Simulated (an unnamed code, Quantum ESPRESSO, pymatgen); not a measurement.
# LiNbO3: is the PBE cell converged?

A determination of LiNbO3 (doi:10.1107/S0108768193012820, 1994; from the Crystallography Open Database) has the symmetry R3c by its coordinates and, in the standard setting, a = 5.1513 Å, c = 13.8654 Å, at 300 K. Of 4 other database entries left by a screen for date, conditions and known doubts (one for each paper, copies merged, outliers from papers on other subjects dropped), 4 agree within 0.3 % on the edges; their volumes differ by -0.6 to 0.0 %. The database also has entries of this formula in R-3c and R-3, which weren't examined. The runs start from another database entry of the same phase, not among these (a = 5.1516 Å, c = 13.8690 Å). The calculations give a static lattice, without the thermal and zero-point expansion that the measured cell holds, so a cell somewhat smaller than measured can be the better one. Before PBE is judged against this, how far do numerical settings and the program move its result?

Program: the unnamed code. Level of theory: plane-wave DFT, scalar-relativistic, without spin-orbit coupling; levels PBE, program as each step says. Results are calculated unless marked as measured.

This is a report of a sequence of runs, with most program output left out.

### Step 1. Set-up

Symmetry: R3c, No. 161, trigonal system. Conventional cell: a = 5.152 Å, b = 5.152 Å, c = 13.869 Å, α = 90.00°, β = 90.00°, γ = 120.00°. Nearest to Li lie 6 O at 2.07 to 2.24 Å. Nearest to Nb lie 6 O at 1.88 to 2.13 Å. Nearest to O lie 2 Nb at 1.88 to 2.13 Å and 2 Li at 2.07 to 2.24 Å. Farther neighbours and most contacts between anions are not listed.

Coordinates:

```cif
data_structure
_symmetry_space_group_name_H-M 'P 1'
_symmetry_Int_Tables_number 1
_cell_length_a 5.4971
_cell_length_b 5.4971
_cell_length_c 5.4971
_cell_angle_alpha 55.883
_cell_angle_beta 55.883
_cell_angle_gamma 55.883
_cell_volume 106.25
loop_
_atom_site_label
_atom_site_type_symbol
_atom_site_fract_x
_atom_site_fract_y
_atom_site_fract_z
_atom_site_occupancy
Li1 Li 0.28150 0.28150 0.28150 1
Li2 Li 0.78150 0.78150 0.78150 1
Nb3 Nb 0.00006 0.00006 0.00006 1
Nb4 Nb 0.50006 0.50006 0.50006 1
O5 O 0.11231 0.35836 0.71959 1
O6 O 0.71959 0.11231 0.35836 1
O7 O 0.35836 0.71959 0.11231 1
O8 O 0.21959 0.85836 0.61231 1
O9 O 0.85836 0.61231 0.21959 1
O10 O 0.61231 0.21959 0.85836 1
```

### Step 2. PBE, the base run

The work starts with PBE at the base settings of this series. The cutoff is 420 eV.

input.yaml reads:

```yaml
crystal:
  lattice:
    - [2.5758, 1.4871388234, 4.623]
    - [-2.5758, 1.4871388234, 4.623]
    - [0.0, -2.9742776468, 4.623]
  atoms:
    - { symbol: Li, position: [0.2815, 0.2815, 0.2815] }
    - { symbol: Li, position: [0.7815, 0.7815, 0.7815] }
    - { symbol: Nb, position: [5.5e-05, 5.5e-05, 5.5e-05] }
    - { symbol: Nb, position: [0.500055, 0.500055, 0.500055] }
    - { symbol: O, position: [0.11231, 0.35836, 0.71959] }
    - { symbol: O, position: [0.71959, 0.11231, 0.35836] }
    - { symbol: O, position: [0.35836, 0.71959, 0.11231] }
    - { symbol: O, position: [0.21959, 0.85836, 0.61231] }
    - { symbol: O, position: [0.85836, 0.61231, 0.21959] }
    - { symbol: O, position: [0.61231, 0.21959, 0.85836] }
kpoints:
  mp_grid: { grid: [6, 6, 6] }
scf:
  occupations: { method: fermi_dirac, width: 0.05 }
hamiltonian:
  xc: pbe
  pseudopotentials: { kind: paw, paw: { folder: soft_1 } }
relax:
  f_tol: 0.01
  max_steps: 60
  cell: { stress_tol: 0.02 }
output:
  forces: true
  stress: true
  write_density: true
  write_potential: true
  elf: true
  volumetric_format: npy
```

The run is started by

```console
> dft run input.yaml --threads 8 --pin off --max-ram 16384MiB --backend cpu --events-out ev --progress --plain --runs-dir out
```

Elapsed: 17 s, on 8 threads of Arm Neoverse V2, shared host; peak memory 0.57 GiB; 2 min of CPU time.

The steps of the relaxation:

| step | energy less that of the first step (eV) | largest force component (eV/Å) | pressure (GPa) | volume (Å³) |
| --- | --- | --- | --- | --- |
| 1 | 0.0000 | 0.1994 | 4.64 | 106.25 |
| 2 | -0.0299 | 0.1291 | 0.09 | 108.45 |
| 3 | -0.0306 | 0.0960 | -0.04 | 108.64 |
| 4 | -0.0309 | 0.0427 | -0.07 | 108.86 |
| 5 | -0.0310 | 0.0145 | -0.02 | 108.91 |
| 6 | -0.0311 | 0.0036 | -0.05 | 108.91 |
| 7 | -0.0312 | 0.0009 | 0.00 | 108.87 |
| 8* | -0.0380 | 0.0011 | 0.12 | 108.87 |
| 9 | -0.0378 | 0.0013 | 0.00 | 108.98 |
| 10* | -0.0381 | 0.0012 | 0.00 | 108.98 |

Relaxation steps marked * repeat the geometry before them on a plane-wave basis chosen anew for their cell, so energy and pressure can jump there.

The run keeps the 6 symmetry operations that it works with, so distortions that break them were not tested.

| conventional cell, symmetrised | before | after | change |
| --- | --- | --- | --- |
| a (Å) | 5.152 | 5.190 | +0.7 % |
| b (Å) | 5.152 | 5.190 | +0.7 % |
| c (Å) | 13.869 | 14.016 | +1.1 % |
| volume (Å³/atom) | 10.63 | 10.90 | +2.6 % |

The relaxed structure:

```xyz
10
Lattice="2.5949 1.4982 4.6720 -2.5949 1.4982 4.6720 0.0000 -2.9963 4.6720" Properties=species:S:1:pos:R:3 pbc="T T T"
Li    0.0000    0.0000    3.9474
Li    0.0000    0.0000   10.9555
Nb    0.0000    0.0000    0.0071
Nb    0.0000    0.0000    7.0151
O    -0.6427   -1.4587    5.5582
O     1.5847    0.1727    5.5582
O    -0.9419    1.2860    5.5582
O    -1.6529   -0.2122    7.8942
O     0.6427    1.5376    7.8942
O     1.0102   -1.3254    7.8942
```

Conventional cell: a = 5.1898 Å (+0.75 %), c = 14.0161 Å (+1.09 %); volume 10.898 Å³ an atom.

PBE: volume error +2.6 %.

### Step 3. PBE, cutoff 300 eV

This run takes the base input with another plane-wave cutoff. Stress converges more slowly with the basis than energy does, so cells feel a low cutoff first.

Changes to input.yaml since step 2:

```diff
@@ -30,5 +30,3 @@
   stress: true
-  write_density: true
-  write_potential: true
-  elf: true
-  volumetric_format: npy
+basis:
+  ecutwfc: 300
```

Run time: 23 s. Hardware: 8 threads; peak memory 0.45 GiB; 2.7 min of CPU time.

Conventional cell: a = 5.1872 Å (+0.70 %), c = 14.0341 Å (+1.22 %); volume 10.901 Å³ an atom.

PBE, cutoff 300 eV: volume error +2.6 %, against +2.6 % for PBE; the edges move by 0.13 % at most.

### Step 4. PBE, cutoff 600 eV

Changes to input.yaml since step 3:

```diff
@@ -31,2 +31,2 @@
 basis:
-  ecutwfc: 300
+  ecutwfc: 600
```

Wall time 16 s (8 threads); peak memory 0.71 GiB.

Conventional cell: a = 5.1899 Å (+0.75 %), c = 14.0167 Å (+1.09 %); volume 10.899 Å³ an atom.

PBE, cutoff 600 eV: volume error +2.6 %, against +2.6 % for PBE; the edges move by 0.00 % at most.

### Step 5. PBE, k-mesh 8×8×8

This run takes the base input with another k-mesh, to see whether the cell has converged in Brillouin-zone sampling.

Changes to input.yaml since step 4:

```diff
@@ -17,3 +17,3 @@
 kpoints:
-  mp_grid: { grid: [6, 6, 6] }
+  mp_grid: { grid: [8, 8, 8] }
 scf:
@@ -30,3 +30 @@
   stress: true
-basis:
-  ecutwfc: 600
```

Wall time 29 s (8 threads); peak memory 0.64 GiB; 3.6 min of CPU time.

Conventional cell: a = 5.1898 Å (+0.75 %), c = 14.0161 Å (+1.09 %); volume 10.898 Å³ an atom.

PBE, k-mesh 8×8×8: volume error +2.6 %, against +2.6 % for PBE; the edges move by 0.00 % at most.

### Step 6. PBE, norm-conserving

Norm-conserving potentials replace PAW as a check on the core treatment; they need a much higher cutoff.

Changes to input.yaml since step 5:

```diff
@@ -17,3 +17,3 @@
 kpoints:
-  mp_grid: { grid: [8, 8, 8] }
+  mp_grid: { grid: [6, 6, 6] }
 scf:
@@ -22,3 +22,3 @@
   xc: pbe
-  pseudopotentials: { kind: paw, paw: { folder: soft_1 } }
+  pseudopotentials: { kind: nc }
 relax:
```

It took 62 s on 8 threads; peak memory 1.5 GiB; 7.9 min of CPU time.

Conventional cell: a = 5.1886 Å (+0.72 %), c = 14.0111 Å (+1.05 %); volume 10.889 Å³ an atom.

PBE, norm-conserving: volume error +2.5 %, against +2.6 % for PBE; the edges move by 0.04 % at most.

### Step 7. PBE (QE, GBRV)

Another program, Quantum ESPRESSO, with other potentials tests how much of the PBE result belongs to the implementation.

pw.in reads:

```
&control
  calculation = 'vc-relax'
  pseudo_dir = './'
  outdir = './tmp'
  disk_io = 'none'
  tstress = .true.
  tprnfor = .true.
  forc_conv_thr = 3.89e-04
  etot_conv_thr = 1.0e-4
  nstep = 60
/
&system
  ibrav = 0
  nat = 10
  ntyp = 3
  ecutwfc = 40
  ecutrho = 240
  occupations = 'smearing'
  smearing = 'fd'
  degauss = 0.00367
/
&electrons
  conv_thr = 5.0e-08
  mixing_beta = 0.4
  electron_maxstep = 120
/
&ions
/
&cell
  press_conv_thr = 0.15
/
ATOMIC_SPECIES
  Li 6.940 li_pbe_v1.4.uspp.F.UPF
  Nb 92.906 nb_pbe_v1.uspp.F.UPF
  O 15.999 o_pbe_v1.2.uspp.F.UPF
CELL_PARAMETERS angstrom
  2.57580000 1.48713882 4.62300000
  -2.57580000 1.48713882 4.62300000
  0.00000000 -2.97427765 4.62300000
ATOMIC_POSITIONS crystal
  Li 0.28150000 0.28150000 0.28150000
  Li 0.78150000 0.78150000 0.78150000
  Nb 0.00005500 0.00005500 0.00005500
  Nb 0.50005500 0.50005500 0.50005500
  O 0.11231000 0.35836000 0.71959000
  O 0.71959000 0.11231000 0.35836000
  O 0.35836000 0.71959000 0.11231000
  O 0.21959000 0.85836000 0.61231000
  O 0.85836000 0.61231000 0.21959000
  O 0.61231000 0.21959000 0.85836000
K_POINTS automatic
  6 6 6 0 0 0
```

The run is started by

```console
> OMP_NUM_THREADS=1 mpirun -n 8 pw.x -nk 8 -in pw.in > pw.x.log
```

Conventional cell: a = 5.1912 Å (+0.77 %), c = 14.0169 Å (+1.09 %); volume 10.904 Å³ an atom.

PBE (QE, GBRV): volume error +2.7 %, against +2.6 % for PBE; the edges move by 0.03 % at most.

### Step 8. PBE, at most 2 steps

The next run changes the settings shown in the input.

Changes to input.yaml since step 6:

```diff
@@ -20,8 +20,9 @@
   occupations: { method: fermi_dirac, width: 0.05 }
+  max_iter: 80
 hamiltonian:
   xc: pbe
-  pseudopotentials: { kind: nc }
+  pseudopotentials: { kind: paw, paw: { folder: soft_1 } }
 relax:
   f_tol: 0.01
-  max_steps: 60
+  max_steps: 2
   cell: { stress_tol: 0.02 }
```

The run is started by

```console
> dft run input.yaml --threads 8 --pin off --max-ram 16384MiB --backend cpu --events-out ev --progress --plain --runs-dir out
```

Wall time 3.8 s (8 threads); peak memory 0.52 GiB.

The run stopped without converging, so none of its numbers is a property of the system.

The program's message: “Error: variable-cell relaxation did not converge after 2 steps: max|allowed force component| = 1.29e-1 eV/Å (threshold 1.0e-2), largest principal stress residual = 2.73e-1 GPa on the free part of the …”

The fault put into the input: too few relaxation steps (max_steps = 2).

The walk stopped before its thresholds were met. The cure is a larger step limit or a restart from the last geometry.

### Step 9. Side by side

| run | Δa (%) | Δc (%) | c/a | ΔV (%) | largest atom shift from the start (Å) | wall time |
| --- | --- | --- | --- | --- | --- | --- |
| PBE | +0.75 | +1.09 | 2.7007 | +2.6 | 0.009 | 17 s |
| PBE, cutoff 300 eV | +0.70 | +1.22 | 2.7055 | +2.6 | 0.013 | 23 s |
| PBE, cutoff 600 eV | +0.75 | +1.09 | 2.7008 | +2.6 | 0.009 | 16 s |
| PBE, k-mesh 8×8×8 | +0.75 | +1.09 | 2.7007 | +2.6 | 0.009 | 29 s |
| PBE, norm-conserving | +0.72 | +1.05 | 2.7004 | +2.5 | 0.009 | 62 s |
| PBE (QE, GBRV) | +0.77 | +1.09 | 2.7001 | +2.7 | 0.009 | – |

The measured c/a is 2.6916. Shifts are changes of fractional coordinates times the final cell. The unnamed code times are on 8 threads of Arm Neoverse V2, shared host.

### Step 10. Outcome

* measured volume: 10.621 Å³ an atom
* PBE, base settings: 10.898 Å³ an atom (+2.6 %)
* range over the runs of the table: +2.5 to +2.7 %

In words: Among the runs of the table, settings and programs move the PBE volume by 0.1 points at most (PBE, norm-conserving) and single edges by 0.13 %, against a volume error of +2.6 % in the base run. A denser mesh and a higher cutoff move no edge by more than 0.01 %. Across programs and their potentials the volume differs by +0.1 points (PBE (QE, GBRV)); their own cutoffs and meshes weren't tested, so this compares set-ups and not programs. Thermal and zero-point motion add to the measured volume, from a few tenths of a percent in stiff or open networks to a few percent in soft salts, soft metals and crystals of the lightest elements. A static lattice lacks it, so the fair target lies below the measured volume, by an amount that wasn't calculated. The other entries differ from the reference by up to 0.6 % in volume. Entries of lower symmetry may be the phase that is stable on cooling, which a static calculation would prefer. The series held 17 more runs that this account leaves out, of which 5 used unsound settings on purpose. Their results may lie outside the ranges given here.

[Logs are printed without paths, hosts, clocks, repeated set-up lines and the standing remarks that a program may print on its own settings, such as how far it seeks lower states.]

[Hosts, paths, dates, database ids (printed as entryN), source tags and the programs' standing remarks are cut or masked in the printed files.]

[Quantum ESPRESSO's closing line is left out.]

[This study's Quantum ESPRESSO runs used version 7.5.]
